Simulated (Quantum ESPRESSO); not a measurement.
# Pd (Palladium): phonons and their coupling to the electrons

Wanted: the coupling constant λ of Pd (Palladium) at ambient pressure.

Main program and level: Quantum ESPRESSO 7.5; DFT PBE, scalar-relativistic, plane waves, PseudoDojo norm-conserving pseudopotentials.

In doubt: a PseudoDojo file used here is known to give poor structures and forces, which bears on pressures, cells, forces and phonons.

### Step 1. Set-up

The structure is cubic, space group Fm-3m (No. 225). Conventional cell: a = 3.893 Å, b = 3.893 Å, c = 3.893 Å, α = 90.00°, β = 90.00°, γ = 90.00°. Nearest to Pd lie 12 Pd at 2.75 Å.

Structure file:

```cif
data_structure
_symmetry_space_group_name_H-M 'Fm-3m'
_symmetry_Int_Tables_number 225
_cell_length_a 3.8930
_cell_length_b 3.8930
_cell_length_c 3.8930
_cell_angle_alpha 90.000
_cell_angle_beta 90.000
_cell_angle_gamma 90.000
_cell_volume 59.00
loop_
_atom_site_label
_atom_site_type_symbol
_atom_site_symmetry_multiplicity
_atom_site_Wyckoff_symbol
_atom_site_fract_x
_atom_site_fract_y
_atom_site_fract_z
_atom_site_occupancy
Pd1 Pd 4 a 0.00000 0.00000 0.00000 1
```

### Step 2. A probe with smearing

A cheap run with smearing and empty bands tells whether the crystal has a gap, which decides between fixed occupations and smearing later on.

probe.in reads:

```
&control
   calculation = 'scf'
   prefix = 'x'
   outdir = './tmp'
   pseudo_dir = './pseudo'
   tprnfor = .true.
   tstress = .true.
   verbosity = 'high'
/
&system
   ibrav = 0
   nat = 1
   ntyp = 1
   ecutwfc = 82.0
   occupations = 'smearing'
   smearing = 'gaussian'
   degauss = 0.01
/
&electrons
   conv_thr = 1.0d-07
   mixing_beta = 0.7
   electron_maxstep = 100
/
ATOMIC_SPECIES
 Pd    106.4200  Pd.upf
CELL_PARAMETERS angstrom
     0.000000000    1.946500000    1.946500000
     1.946500000    0.000000000    1.946500000
     1.946500000    1.946500000    0.000000000
ATOMIC_POSITIONS crystal
 Pd     0.000000000   0.000000000   0.000000000
K_POINTS automatic
 8 8 8 0 0 0
```

The run is started by

```bash
OMP_NUM_THREADS=1 mpirun -n 8 pw.x -nk 8 -in probe.in > probe.out
```

What it wrote:

```text
[banners, grids, parts of the stress and lines that vanish by symmetry left out]
Program PWSCF v.7.5
     Message from routine setup:
     using ibrav=0 with symmetry is DISCOURAGED, use correct ibrav instead
[...]
kinetic-energy cutoff     =      82.0000  Ry
     charge density cutoff     =     328.0000  Ry
     scf convergence threshold =      1.0E-07
[...]
Exchange-correlation= PBE
                           (   1   4   3   4   0   0   0)
[...]
48 Sym. Ops., with inversion, found
[...]
(     0          1          0      )
                  (     0          0          1      )
[...]
( -0.0000000  1.0000000  0.0000000 )
                  ( -0.0000000  0.0000000  1.0000000 )
[...]
(     1          0         -1      )
                  (     0          0         -1      )
[...]
(  1.0000000 -0.0000000 -0.0000000 )
                  (  0.0000000 -1.0000000 -0.0000000 )
[...]
(    -1          1          0      )
                  (     0          1         -1      )
[...]
( -1.0000000  0.0000000 -0.0000000 )
                  ( -0.0000000  1.0000000 -0.0000000 )
[...]
number of k points=    29  Gaussian smearing, width (Ry)=  0.0100
[...]
End of self-consistent calculation
[...]
the Fermi energy is    19.9164 ev
!    total energy              =    -270.97934636 Ry
[...]
convergence has been achieved in   7 iterations
[...]
atom    1 type  1   force =     0.00000000    0.00000000    0.00000000
[...]
Total force =     0.000000     Total SCF correction =     0.000000
[...]
total   stress  (Ry/bohr**3)                   (kbar)     P=       72.87
[...]
XML data file, charge density, pseudopotentials, collected wavefunctions

   JOB DONE.
```

Elapsed: 1.7 s, on 8 MPI ranks of Arm Neoverse V2, shared host; 11 s of CPU time.

Read from the output:

| Quantity | Value |
| --- | --- |
| volume per atom | 14.75 Å³ |
| pressure | 7.287 GPa |
| gap on the k-mesh | 0 eV |

No gap opens on this mesh, so smearing is kept; the start stands at 7.3 GPa.

### Step 3. Relaxing the cell and atoms

The relaxation runs at a cutoff a fifth above that of the response, since stress converges more slowly with the basis than frequencies do. Forces and stress are brought to rest with tight thresholds.

relax.in reads:

```
&control
   calculation = 'vc-relax'
   prefix = 'x'
   outdir = './tmp'
   pseudo_dir = './pseudo'
   tprnfor = .true.
   tstress = .true.
   forc_conv_thr = 2.0d-05
   etot_conv_thr = 1.0d-07
   nstep = 40
/
&system
   ibrav = 0
   nat = 1
   ntyp = 1
   ecutwfc = 98
   occupations = 'smearing'
   smearing = 'mv'
   degauss = 0.02
/
&electrons
   conv_thr = 1.0d-11
   mixing_beta = 0.7
   electron_maxstep = 100
/
&ions
/
&cell
   press_conv_thr = 0.2
/
ATOMIC_SPECIES
 Pd    106.4200  Pd.upf
CELL_PARAMETERS angstrom
     0.000000000    1.946500000    1.946500000
     1.946500000    0.000000000    1.946500000
     1.946500000    1.946500000    0.000000000
ATOMIC_POSITIONS crystal
 Pd     0.000000000   0.000000000   0.000000000
K_POINTS automatic
 16 16 16 0 0 0
```

The run is started by

```bash
OMP_NUM_THREADS=1 mpirun -n 8 pw.x -nk 8 -in relax.in > relax.out
```

What it wrote:

```text
[banners, grids, parts of the stress and lines that vanish by symmetry left out]
[banner, memory and clock lines left out]
Program PWSCF v.7.5

[...]
kinetic-energy cutoff     =      98.0000  Ry
     charge density cutoff     =     392.0000  Ry
     scf convergence threshold =      1.0E-11
[...]
energy convergence thresh.=      1.0E-07
     force convergence thresh. =      2.0E-05
     press convergence thresh. =      2.0E-01
     Exchange-correlation= PBE
                           (   1   4   3   4   0   0   0)
[...]
48 Sym. Ops., with inversion, found
[...]
number of k points=   145  Marzari-Vanderbilt smearing, width (Ry)=  0.0200
[...]
End of self-consistent calculation
[...]
the Fermi energy is    19.8528 ev
!    total energy              =    -270.98020583 Ry
[...]
convergence has been achieved in   9 iterations
[...]
atom    1 type  1   force =     0.00000000    0.00000000    0.00000000
     Total force =     0.000000     Total SCF correction =     0.000000
[...]
total   stress  (Ry/bohr**3)                   (kbar)     P=       64.36
[...]
number of bfgs steps    =   0
[...]
CELL_PARAMETERS (angstrom)
[...]
ATOMIC_POSITIONS (crystal)
Pd               0.0000000000        0.0000000000        0.0000000000
[...]
New effective cutoffs (rho, wfc):  382.57   95.89
[...]
End of self-consistent calculation
[...]
the Fermi energy is    18.9938 ev
!    total energy              =    -270.98092715 Ry
[...]
convergence has been achieved in   7 iterations
[...]
atom    1 type  1   force =     0.00000000    0.00000000    0.00000000
     Total force =     0.000000     Total SCF correction =     0.000000
[...]
total   stress  (Ry/bohr**3)                   (kbar)     P=        2.04
[...]
number of bfgs steps    =   1
[...]
CELL_PARAMETERS (angstrom)
[...]
ATOMIC_POSITIONS (crystal)
Pd               0.0000000000        0.0000000000        0.0000000000
[...]
New effective cutoffs (rho, wfc):  382.29   95.82
[...]
End of self-consistent calculation
[...]
the Fermi energy is    18.9657 ev
!    total energy              =    -270.98092798 Ry
[...]
convergence has been achieved in   7 iterations
[...]
atom    1 type  1   force =     0.00000000    0.00000000    0.00000000
     Total force =     0.000000     Total SCF correction =     0.000000
[...]
total   stress  (Ry/bohr**3)                   (kbar)     P=        0.15
[...]
number of bfgs steps    =   2
[...]
small trust_radius: resetting bfgs history
[...]
CELL_PARAMETERS (angstrom)
[...]
ATOMIC_POSITIONS (crystal)
Pd               0.0000000000        0.0000000000        0.0000000000
[...]
New effective cutoffs (rho, wfc):  382.27   95.81
[...]
End of self-consistent calculation
[...]
the Fermi energy is    18.9637 ev
!    total energy              =    -270.98092798 Ry
[...]
convergence has been achieved in   5 iterations
[...]
atom    1 type  1   force =     0.00000000    0.00000000    0.00000000
     Total force =     0.000000     Total SCF correction =     0.000000
[...]
total   stress  (Ry/bohr**3)                   (kbar)     P=        0.02
[...]
bfgs converged in   4 scf cycles and   3 bfgs steps
[...]
End of BFGS Geometry Optimization
     Final enthalpy           =    -270.9809279848 Ry
     File ./tmp/x.bfgs deleted, as requested
[...]
CELL_PARAMETERS (angstrom)
[...]
ATOMIC_POSITIONS (crystal)
Pd               0.0000000000        0.0000000000        0.0000000000
[...]
Final scf calculation at the relaxed structure.
[...]
kinetic-energy cutoff     =      98.0000  Ry
     charge density cutoff     =     392.0000  Ry
     scf convergence threshold =      1.0E-13
[...]
press convergence thresh. =      2.0E-01
     Exchange-correlation= PBE
                           (   1   4   3   4   0   0   0)
[...]
48 Sym. Ops., with inversion, found
[...]
number of k points=   145  Marzari-Vanderbilt smearing, width (Ry)=  0.0200
[...]
End of self-consistent calculation
[...]
the Fermi energy is    18.9637 ev
!    total energy              =    -270.98093924 Ry
[...]
convergence has been achieved in  11 iterations
[...]
atom    1 type  1   force =     0.00000000    0.00000000    0.00000000
     Total force =     0.000000     Total SCF correction =     0.000000
[...]
total   stress  (Ry/bohr**3)                   (kbar)     P=        0.05
[...]
XML data file, charge density, pseudopotentials, collected wavefunctions
```

The job ended after 26 s (8 MPI ranks; 3.4 min of CPU time).

The steps of the relaxation:

```
step  energy less that of the first step (eV)  largest force (eV/Å)  pressure (GPa)  volume (Å³)
   1                                   0.0000                0.0000            6.44        14.75
   2                                  -0.0098                0.0000            0.20        15.24
   3                                  -0.0098                0.0000            0.01        15.26
   4                                  -0.0098                0.0000            0.00        15.26
   5                                  -0.0100                0.0000            0.01        15.26
```

```csv
"conventional cell, symmetrised",before,after,change
a (Å),3.893,3.937,+1.1 %
b (Å),3.893,3.937,+1.1 %
c (Å),3.893,3.937,+1.1 %
volume (Å³/atom),14.75,15.26,+3.4 %
```

The relaxed structure:

```cif
data_structure
_symmetry_space_group_name_H-M 'P 1'
_symmetry_Int_Tables_number 1
_cell_length_a 2.7840
_cell_length_b 2.7840
_cell_length_c 2.7840
_cell_angle_alpha 60.000
_cell_angle_beta 60.000
_cell_angle_gamma 60.000
_cell_volume 15.26
loop_
_atom_site_label
_atom_site_type_symbol
_atom_site_fract_x
_atom_site_fract_y
_atom_site_fract_z
_atom_site_occupancy
Pd1 Pd 0.00000 0.00000 0.00000 1
```

The last row of the table of steps is pw.x's closing run on a basis chosen anew for the final cell, so its energy can jump.

This step gave:

| Quantity | Value |
| --- | --- |
| volume per atom | 15.26 Å³ |
| pressure | 0.005 GPa |

The volume changes by +3.4 % from the cell with which this run began.

### Step 4. Ground state

The response is built on this ground state, so it is converged far tighter than an energy would need. Smearing stays on, as the first look found no gap above 0.3 eV.

scf.in reads:

```
&control
   calculation = 'scf'
   prefix = 'x'
   outdir = './tmp'
   pseudo_dir = './pseudo'
   tprnfor = .true.
   tstress = .true.
/
&system
   ibrav = 0
   nat = 1
   ntyp = 1
   ecutwfc = 82.0
   occupations = 'smearing'
   smearing = 'mv'
   degauss = 0.02
/
&electrons
   conv_thr = 1.0d-12
   mixing_beta = 0.7
   electron_maxstep = 100
/
ATOMIC_SPECIES
 Pd    106.4200  Pd.upf
CELL_PARAMETERS angstrom
     0.000000000    1.968553894    1.968553894
     1.968553894    0.000000000    1.968553894
     1.968553894    1.968553894    0.000000000
ATOMIC_POSITIONS crystal
 Pd     0.000000000   0.000000000   0.000000000
K_POINTS automatic
 16 16 16 0 0 0
```

The run is started by

```bash
OMP_NUM_THREADS=1 mpirun -n 8 pw.x -nk 8 -in scf.in > scf.out
```

What it wrote:

```text
[banners, grids, parts of the stress and lines that vanish by symmetry left out]
[banner, memory and clock lines left out]
Program PWSCF v.7.5

[...]
kinetic-energy cutoff     =      82.0000  Ry
     charge density cutoff     =     328.0000  Ry
     scf convergence threshold =      1.0E-12
[...]
Exchange-correlation= PBE
                           (   1   4   3   4   0   0   0)
[...]
48 Sym. Ops., with inversion, found
[...]
number of k points=   145  Marzari-Vanderbilt smearing, width (Ry)=  0.0200
[...]
End of self-consistent calculation
[...]
the Fermi energy is    18.9637 ev
!    total energy              =    -270.98088830 Ry
[...]
convergence has been achieved in  10 iterations
[...]
atom    1 type  1   force =     0.00000000    0.00000000    0.00000000
     Total force =     0.000000     Total SCF correction =     0.000000
[...]
total   stress  (Ry/bohr**3)                   (kbar)     P=        0.23
[...]
XML data file, charge density, pseudopotentials, collected wavefunctions
```

It took 3.9 s on 8 MPI ranks.

Read from the output:

* pressure: 0.02300 GPa

The cell stands at 0.023 GPa, close enough for phonons.

### Step 5. Levels on a dense mesh

The coupling is a sum over pairs of states at the Fermi level and needs a much denser mesh than the density does.

scf_fit.in, as its differences from scf.in of step 4:

```diff
@@ -16,5 +16,6 @@
    degauss = 0.02
+   la2F = .true.
 /
 &electrons
-   conv_thr = 1.0d-12
+   conv_thr = 1.0d-10
    mixing_beta = 0.7
@@ -31,2 +32,2 @@
 K_POINTS automatic
- 16 16 16 0 0 0
+ 48 48 48 0 0 0
```

The run is started by

```bash
OMP_NUM_THREADS=1 mpirun -n 8 pw.x -nk 8 -in scf_fit.in > scf_fit.out
```

What it wrote:

```text
[banners, grids, parts of the stress and lines that vanish by symmetry left out]
[banner, memory and clock lines left out]
Program PWSCF v.7.5

[...]
kinetic-energy cutoff     =      82.0000  Ry
     charge density cutoff     =     328.0000  Ry
     scf convergence threshold =      1.0E-10
[...]
Exchange-correlation= PBE
                           (   1   4   3   4   0   0   0)
[...]
48 Sym. Ops., with inversion, found
[...]
number of k points=  2769  Marzari-Vanderbilt smearing, width (Ry)=  0.0200
[...]
End of self-consistent calculation
[...]
the Fermi energy is    18.9470 ev
!    total energy              =    -270.98083931 Ry
[...]
convergence has been achieved in   9 iterations
[...]
atom    1 type  1   force =     0.00000000    0.00000000    0.00000000
     Total force =     0.000000     Total SCF correction =     0.000000
[...]
total   stress  (Ry/bohr**3)                   (kbar)     P=       -0.55
[...]
XML data file, charge density, pseudopotentials, collected wavefunctions
```

The job ended after 49 s (8 MPI ranks; 6.6 min of CPU time).

Read from the output:

* pressure: -0.05500 GPa

### Step 6. Self-consistent run for the response

The run on the dense mesh left its levels for the electron-phonon sums; ph.x needs the ground state on the coarse mesh, so pw.x runs once more in the same folder.

scf.in is that of step 4.

The run is started by

```bash
OMP_NUM_THREADS=1 mpirun -n 8 pw.x -nk 8 -in scf.in > scf.out
```

What it wrote:

```text
[banners, grids, parts of the stress and lines that vanish by symmetry left out]
[banner, memory and clock lines left out]
Program PWSCF v.7.5

[...]
kinetic-energy cutoff     =      82.0000  Ry
     charge density cutoff     =     328.0000  Ry
     scf convergence threshold =      1.0E-12
[...]
Exchange-correlation= PBE
                           (   1   4   3   4   0   0   0)
[...]
48 Sym. Ops., with inversion, found
[...]
number of k points=   145  Marzari-Vanderbilt smearing, width (Ry)=  0.0200
[...]
End of self-consistent calculation
[...]
the Fermi energy is    18.9637 ev
!    total energy              =    -270.98088830 Ry
[...]
convergence has been achieved in  10 iterations
[...]
atom    1 type  1   force =     0.00000000    0.00000000    0.00000000
     Total force =     0.000000     Total SCF correction =     0.000000
[...]
total   stress  (Ry/bohr**3)                   (kbar)     P=        0.23
[...]
XML data file, charge density, pseudopotentials, collected wavefunctions
```

The job ended after 3.9 s (8 MPI ranks).

Read from the output:

- pressure: 0.02300 GPa

[end of part 1 of 3]

[Host names and launcher messages were left out of these logs when they were recorded.]

[Logs are printed without paths, hosts, clocks, repeated set-up lines and the standing remarks that a program may print on its own settings, such as how far it seeks lower states.]

[Hosts, paths, dates, database ids (printed as entryN), source tags and the programs' standing remarks are cut or masked in the printed files.]
